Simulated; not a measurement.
## HfO2 (Fm-3m): free strain along [001] against strain, fitted and tested on a withheld row

System: HfO2 (Fm-3m), 2 O and 1 Hf in the cell. From the study “HfO2 (Fm-3m) under uniaxial strain along [110]”.

Method: DFT LDA, scalar-relativistic, plane waves, PAW; PAW set soft_1. Settings shared by all rows: cutoff 420 eV. Spin-orbit coupling is left out, which can matter for the heavy elements here. The PAW files were made for PBE; the program adapts parts of them to the functional of the run, but their partial waves stay those of PBE, an approximation that was not tested in this session. Only the zone centre was solved, so an instability at another wavevector cannot show here.

Stress is positive in compression; energies are extrapolated to zero smearing, and E0 is that at rest; the edges not held and the atoms are relaxed in each cell.

The table, with one value held back:

```csv
strain (%),free strain along [001] (%)
-4,?
-3,0.2606
-2,0.1629
-1,0.0764
0,0.0000
1,-0.0674
2,-0.1265
3,-0.1772
4,-0.2214
```

Q: Choose a law, fit it, and give the withheld free strain along [001] (strain = -4 %).

**Law.** A free edge answers a strain in proportion at first, so a cubic holds the ratio and its change. In symbols, y = c0 + c1 x + c2 x² + c3 x³, both in %, with free strain along [001] in %.

**Fit.** Least squares on 8 rows gives c0 = -1.6883e-4, c1 = -0.071814, c2 = 0.004642 and c3 = -1.2879e-4.

```csv
strain (%),computed,fit,computed − fit
-3,0.2606,0.26053,0.00007
-2,0.1629,0.16306,-0.00016
-1,0.0764,0.07642,-0.00002
0,0.0000,-0.00017,0.00017
1,-0.0674,-0.06747,0.00007
2,-0.1265,-0.12626,-0.00024
3,-0.1772,-0.17731,0.00011
4,-0.2214,-0.22140,0.00000
```

At zero strain the ratio is −c1 = 0.0718, the Poisson ratio for this pair of directions.

**Prediction.** At strain = -4 % the law predicts 0.36960 %. The computed value is 0.3703 %, 0.00070 above the prediction (0.2 % of it). The row lies beyond the fitted rows, so this is an extrapolation. The miss is 5.4 times the rms residual of the fit, 0.00013.

Wall times in the study that this comes from, which may hold more runs than are used here (LDA, HfO2, 3 atoms, cutoff 420 eV), all on 8 threads of Arm Neoverse N1, shared host:

| run | k-mesh | runs | wall time |
| --- | --- | --- | --- |
| cell relaxation | 6×6×6 | 1 | 2.2 s |
| cell relaxation | 8×8×8 | 10 | 1.7 to 9 s each |
| DFPT phonons | 8×8×8 | 9 | 11 to 15 s each |

[Logs are printed without paths, hosts, clocks, repeated set-up lines and the standing remarks that a program may print on its own settings, such as how far it seeks lower states.]

[Hosts, paths, dates, database ids (printed as entryN), source tags and the programs' standing remarks are cut or masked in the printed files.]
